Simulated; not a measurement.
**Kohn anomalies in ScS (Fm-3m)**

Aim: see how the phonons of ScS (Fm-3m) along the first symmetry line respond to the electronic smearing.

Method: DFT PBEsol, scalar-relativistic, plane waves, PAW; PAW set soft_1.

Most raw output is cut from this account.

## 1. The structure

Symmetry: Fm-3m, No. 225, cubic system. Conventional cell: a = 5.166 Å, b = 5.166 Å, c = 5.166 Å, α = 90.00°, β = 90.00°, γ = 90.00°. Sc has 6 S at 2.58 Å nearest. S has 6 Sc at 2.58 Å nearest. Farther neighbours and most contacts between anions are not listed.

## 2. Relaxing cell and atoms

The structure is brought to rest under this functional.

Contents of input.yaml:

```yaml
crystal:
  lattice:
    - [0.0, 2.583, 2.583]
    - [2.583, 0.0, 2.583]
    - [2.583, 2.583, 0.0]
  atoms:
    - { symbol: Sc, position: [0.5, 0.5, 0.5] }
    - { symbol: S, position: [0.0, 0.0, 0.0] }
kpoints:
  mp_grid: { grid: [10, 10, 10] }
hamiltonian:
  xc: pbesol
  pseudopotentials: { kind: paw, paw: { folder: soft_1 }, xc_functional: pbe }
scf:
  occupations: { method: gaussian, width: 0.1 }
output:
  forces: true
  stress: true
  eigenvalues: true
  write_density: true
  write_potential: true
  elf: true
  volumetric_format: npy
relax:
  adjacent_minimum: "off"
  f_tol: 0.005
  max_steps: 80
  cell: { stress_tol: 0.05 }
```

Command:

```sh
dft run input.yaml --threads 4 --pin off --max-ram 12288MiB --backend cpu --events-out ev --progress --plain --runs-dir out
```

The job ended after 2.5 s (4 threads of Arm Neoverse V1, shared host; peak memory 0.33 GiB).

This run has no spin polarisation although its electron count is odd.

Relaxation path:

| step | energy less that of the first step (eV) | largest force component (eV/Å) | pressure (GPa) | volume (Å³) |
| --- | --- | --- | --- | --- |
| 1 | 0.0000 | 0.0000 | -1.22 | 34.47 |
| 2 | -0.0015 | 0.0000 | 0.12 | 34.04 |
| 3 | -0.0015 | 0.0000 | 0.00 | 34.08 |
| 4 | -0.0015 | 0.0000 | 0.00 | 34.08 |

The log counts 1 steps on a newly chosen plane-wave basis, not all of them marked here; energy and pressure can jump at such steps.

| conventional cell, symmetrised | before | after | change |
| --- | --- | --- | --- |
| a (Å) | 5.166 | 5.147 | -0.4 % |
| b (Å) | 5.166 | 5.147 | -0.4 % |
| c (Å) | 5.166 | 5.147 | -0.4 % |
| volume (Å³/atom) | 17.23 | 17.04 | -1.1 % |

The relaxed structure:

```xyz
2
Lattice="0.0000 2.5733 2.5733 2.5733 0.0000 2.5733 2.5733 2.5733 0.0000" Properties=species:S:1:pos:R:3 pbc="T T T"
Sc    2.5733    2.5733    2.5733
S     0.0000    0.0000    0.0000
```

This step gave:

| Quantity | Value |
| --- | --- |
| pressure | -0.002532 GPa |
| volume per atom | 17.04 Å³/atom |
| metallic on mesh | yes |
| gap on the k-mesh | 0 eV |

Electrostatic potential energy in the ac plane of the conventional cell at fractional y = 0.000, with atoms of Sc and S within 0.2 Å of it. With pseudopotentials it is smooth inside the atoms' cores, unlike the true potential.

Ten even steps from '_' (-44 eV) to '@' (13 eV), each cell a mean:
```
::::##@@%%==____::**@@%%==::
--**%%@@%%**==--++%%@@@@##==
%%@@@@@@@@%%%%##%%@@@@@@@@%%
%%@@@@@@@@@@@@@@@@@@@@@@@@@@
**##%%@@@@%%##**%%@@@@@@%%**
..--##@@@@**::::==%%@@%%++::
__..**%%%%--::--::**@@##--__
__::**@@%%==::::::##@@%%==__
--++%%@@@@##==--**%%@@%%**==
##%%@@@@@@@@%%%%@@@@@@@@%%%%
@@@@@@@@@@@@@@%%@@@@@@@@@@@@
**%%@@@@@@%%****##%%@@@@%%##
::==%%@@%%++::..--##@@@@**::
--::**@@##--____..**%%%%--::
```
Columns run along a (5.1 Å; values clipped at the 3rd and 97th percentile), rows up along c (5.1 Å), edges of the conventional cell, whose origin can differ from the input's. Atoms in or near the plane, at fractional coordinates: Sc at (0.50, 0.00), Sc at (0.00, 0.50), S at (0.00, 0.00), S at (0.50, 0.50).

ELF in the ac plane of the conventional cell at fractional y = 0.000, with atoms of Sc and S within 0.2 Å of it. It is the smooth field of the valence electrons, not physical close to the nuclei.

Ten even steps from '_' (0.08) to '@' (0.82), each cell a mean:
```
..##@@++..**++--##--::%%@@--
%%@@@@==__--****++....##@@@@
@@%%**::____......__..++##%%
::::....::==++++++--......::
==::__..**@@@@@@@@%%--__..--
****::::%%@@##++%%@@++..++##
..**==::@@%%..__++@@++..**--
--##--::%%@@--..##@@++..**++
**++....##@@@@%%@@@@==__--**
....__..++##%%@@%%**::____..
++++--......::::::....::==++
@@@@%%--__..--==::__..**@@@@
++%%@@++..++##****::::%%@@##
__++@@++..**--..**==::@@%%..
```
Columns run along a (5.1 Å), rows up along c (5.1 Å), edges of the conventional cell, whose origin can differ from the input's. Atoms in or near the plane, at fractional coordinates: Sc at (0.50, 0.00), Sc at (0.00, 0.50), S at (0.00, 0.00), S at (0.50, 0.50).

Valence density in the ac plane of the conventional cell at fractional y = 0.000, with atoms of Sc and S within 0.2 Å of it. It is the smooth field of the valence electrons, not physical close to the nuclei.

Values in e/Å³, 14 rows by 14 columns, each cell a mean:
```
0.7 1.1 0.8 0.3 0.4 2.2 6.0 7.0 3.9 0.8 0.3 0.5 1.0 0.9
1.0 0.9 0.5 0.2 0.2 0.7 2.2 2.7 1.3 0.3 0.2 0.4 0.7 1.0
0.6 0.4 0.3 0.2 0.1 0.2 0.4 0.5 0.3 0.2 0.1 0.2 0.4 0.5
0.3 0.2 0.2 0.1 0.2 0.2 0.3 0.4 0.3 0.2 0.1 0.1 0.2 0.3
1.0 0.5 0.2 0.2 0.3 0.5 0.8 0.8 0.6 0.4 0.2 0.2 0.3 0.8
4.6 2.4 0.5 0.2 0.4 0.9 1.1 1.0 1.0 0.6 0.3 0.3 1.3 3.9
8.1 4.6 1.0 0.3 0.6 1.0 0.7 0.4 1.0 0.8 0.4 0.5 2.7 7.0
7.0 3.9 0.8 0.3 0.5 1.0 0.9 0.7 1.1 0.8 0.3 0.4 2.2 6.0
2.7 1.3 0.3 0.2 0.4 0.7 1.0 1.0 0.9 0.5 0.2 0.2 0.7 2.2
0.5 0.3 0.2 0.1 0.2 0.4 0.5 0.6 0.4 0.3 0.2 0.1 0.2 0.4
0.4 0.3 0.2 0.1 0.1 0.2 0.3 0.3 0.2 0.2 0.1 0.2 0.2 0.3
0.8 0.6 0.4 0.2 0.2 0.3 0.8 1.0 0.5 0.2 0.2 0.3 0.5 0.8
1.0 1.0 0.6 0.3 0.3 1.3 3.9 4.6 2.4 0.5 0.2 0.4 0.9 1.1
0.4 1.0 0.8 0.4 0.5 2.7 7.0 8.1 4.6 1.0 0.3 0.6 1.0 0.7
```
Columns run along a (5.1 Å), rows up along c (5.1 Å), edges of the conventional cell, whose origin can differ from the input's. Atoms in or near the plane, at fractional coordinates: Sc at (0.50, 0.00), Sc at (0.00, 0.50), S at (0.00, 0.00), S at (0.50, 0.50).

The largest force is now zero by symmetry and the largest stress component 0.0025 GPa, small enough for phonons.

## 3. Phonons along a line: Fermi–Dirac smearing of 0.1 eV

Each wavevector is solved by itself, so no interpolation smooths a dip of the branch.

Contents of input.yaml:

```yaml
crystal:
  lattice:
    - [0.0, 2.573264095, 2.573264095]
    - [2.573264095, 0.0, 2.573264095]
    - [2.573264095, 2.573264095, 0.0]
  atoms:
    - { symbol: Sc, position: [0.5, 0.5, 0.5] }
    - { symbol: S, position: [0.0, 0.0, 0.0] }
kpoints:
  mp_grid: { grid: [16, 16, 16] }
hamiltonian:
  xc: pbesol
  pseudopotentials: { kind: paw, paw: { folder: soft_1 }, xc_functional: pbe }
scf:
  occupations: { method: fermi_dirac, width: 0.1 }
output:
  eigenvalues: true
phonons:
  method: dfpt
  qpoints:
    - [0, 0, 0]
    - [0.0625, 0.0, 0.0625]
    - [0.1875, 0.0, 0.1875]
    - [0.3125, 0.0, 0.3125]
    - [0.4375, 0.0, 0.4375]
```

Run time: 3 min. Hardware: 4 threads; peak memory 1.6 GiB; 12 min of CPU time.

Each wavevector solved by linear response. The frequency by |q| along the line:

| \|q\| along the line (Å⁻¹) | mode 1 = mode 2 (cm⁻¹) | mode 3 (cm⁻¹) | mode 4 (cm⁻¹) | mode 5 (cm⁻¹) | mode 6 (cm⁻¹) |
| --- | --- | --- | --- | --- | --- |
| 0.000 | 0 | 0 | 325 | 325 | 325 |
| 0.153 | 25.2 | 67.2 | 323 | 325 | 325 |
| 0.458 | 72.5 | 168 | 302 | 327 | 327 |
| 0.763 | 104 | 155 | 311 | 325 | 325 |
| 1.068 | 114 | 124 | 325 | 325 | 335 |

## 4. Phonons along a line: Fermi–Dirac smearing of 0.25 eV

input.yaml: that of step 3 with these lines changed.

```diff
@@ -14,3 +14,3 @@
 scf:
-  occupations: { method: fermi_dirac, width: 0.1 }
+  occupations: { method: fermi_dirac, width: 0.25 }
 output:
```

Wider smearing eases the sum over k-points of a metal but moves the result away from its zero-temperature value.

It took 3.5 min on 4 threads; peak memory 1.6 GiB.

Each wavevector solved by linear response. Frequency against |q| along the line:

| \|q\| along the line (Å⁻¹) | mode 1 = mode 2 (cm⁻¹) | mode 3 (cm⁻¹) | mode 4 (cm⁻¹) | mode 5 (cm⁻¹) | mode 6 (cm⁻¹) |
| --- | --- | --- | --- | --- | --- |
| 0.000 | 0 | 0 | 320 | 320 | 320 |
| 0.153 | 25.7 | 67.0 | 318 | 321 | 321 |
| 0.458 | 72.3 | 168 | 299 | 322 | 322 |
| 0.763 | 102 | 156 | 309 | 322 | 322 |
| 1.068 | 110 | 118 | 322 | 322 | 332 |

Against step 3 (now smearing width 0.25 eV), the free energy moves by -43.9 meV an atom.

## 5. Phonons along a line: Fermi–Dirac smearing of 0.04 eV

The smearing blurs the Fermi surface that screens the phonons; a Fermi–Dirac width is an electronic temperature.

input.yaml: that of step 4 with these lines changed.

```diff
@@ -14,3 +14,3 @@
 scf:
-  occupations: { method: fermi_dirac, width: 0.25 }
+  occupations: { method: fermi_dirac, width: 0.04 }
 output:
```

Narrower smearing comes nearer the zero-temperature value but asks more of the mesh.

Run time: 2.8 min. Hardware: 4 threads; peak memory 1.6 GiB.

Each wavevector solved by linear response. The frequency by |q| along the line:

| \|q\| along the line (Å⁻¹) | mode 1 = mode 2 (cm⁻¹) | mode 3 (cm⁻¹) | mode 4 (cm⁻¹) | mode 5 (cm⁻¹) | mode 6 (cm⁻¹) |
| --- | --- | --- | --- | --- | --- |
| 0.000 | 0 | 0 | 326 | 326 | 326 |
| 0.153 | 25.0 | 67.2 | 324 | 327 | 327 |
| 0.458 | 72.7 | 167 | 302 | 329 | 329 |
| 0.763 | 104 | 159 | 312 | 326 | 326 |
| 1.068 | 115 | 126 | 326 | 326 | 336 |

Against step 3 (now smearing width 0.04 eV), the free energy moves by +6.9 meV an atom.

## 6. Phonons along a line: Methfessel–Paxton smearing of 0.2 eV

The smearing blurs the Fermi surface that screens the phonons; a Methfessel–Paxton width blurs it less than a thermal one.

input.yaml: that of step 5 with these lines changed.

```diff
@@ -14,3 +14,3 @@
 scf:
-  occupations: { method: fermi_dirac, width: 0.04 }
+  occupations: { method: methfessel_paxton, width: 0.2 }
 output:
```

Elapsed: 3 min, on 4 threads; peak memory 1.6 GiB.

Each wavevector solved by linear response. Table of frequency by |q| along the line:

| \|q\| along the line (Å⁻¹) | mode 1 = mode 2 (cm⁻¹) | mode 3 (cm⁻¹) | mode 4 (cm⁻¹) | mode 5 (cm⁻¹) | mode 6 (cm⁻¹) |
| --- | --- | --- | --- | --- | --- |
| 0.000 | 0 | 0 | 326 | 326 | 326 |
| 0.153 | 25 | 67.2 | 324 | 327 | 327 |
| 0.458 | 72.6 | 168 | 303 | 329 | 329 |
| 0.763 | 105 | 157 | 312 | 326 | 326 |
| 1.068 | 115 | 127 | 326 | 326 | 335 |

Against step 3 (now occupations Methfessel-Paxton and smearing width 0.2 eV), the free energy moves by +8.2 meV an atom.

## 7. The lowest branch at each setting

Lowest frequency against |q| along the line:

| \|q\| along the line (Å⁻¹) | fermi dirac 0.1 eV, k 16x16x16 (cm⁻¹) | fermi dirac 0.25 eV, k 16x16x16 (cm⁻¹) | fermi dirac 0.04 eV, k 16x16x16 (cm⁻¹) | methfessel paxton 0.2 eV, k 16x16x16 (cm⁻¹) |
| --- | --- | --- | --- | --- |
| 0.000 | 0 | 0 | 0 | 0 |
| 0.153 | 25.2 | 25.7 | 25.0 | 25 |
| 0.458 | 72.5 | 72.3 | 72.7 | 72.6 |
| 0.763 | 104 | 102 | 104 | 105 |
| 1.068 | 114 | 110 | 115 | 115 |

## 8. What came out

```yaml
phonon_run_of_the_rows_without_a_label_of_their_own: PBEsol, k 16×16×16
lowest_branch_at_the_last_solved_point_fermi_dirac_0p1_ev: 114 cm⁻¹ at |q| = 1.07 Å⁻¹
lowest_branch_at_the_last_solved_point_fermi_dirac_0p25_ev: 110 cm⁻¹ at |q| = 1.07 Å⁻¹
lowest_branch_at_the_last_solved_point_fermi_dirac_0p04_ev: 115 cm⁻¹ at |q| = 1.07 Å⁻¹
lowest_branch_at_the_last_solved_point_methfessel_paxton_0p2_ev: 115 cm⁻¹ at |q| = 1.07 Å⁻¹
```

No branch softens by more than 4 % of the top frequency as the smearing narrows, so no anomaly that hangs on the smearing shows at these points. The line holds 5 wavevectors, so a narrow dip between them would be missed. Between Fermi–Dirac 0.25 eV and Fermi–Dirac 0.04 eV the largest change, with modes counted by rank of frequency, is in mode 3 at |q| = 1.07 Å⁻¹, from 118 to 126 cm⁻¹. Where branches cross, a count by rank can hide a softening. At the narrowest width the k mesh may not resolve the Fermi surface, so part of the change can be mesh noise. The PAW files were made for PBE; under other functionals the run regenerates their frozen core.

[Logs are printed without paths, hosts, clocks, repeated set-up lines and the standing remarks that a program may print on its own settings, such as how far it seeks lower states.]

[Hosts, paths, dates, database ids (printed as entryN), source tags and the programs' standing remarks are cut or masked in the printed files.]
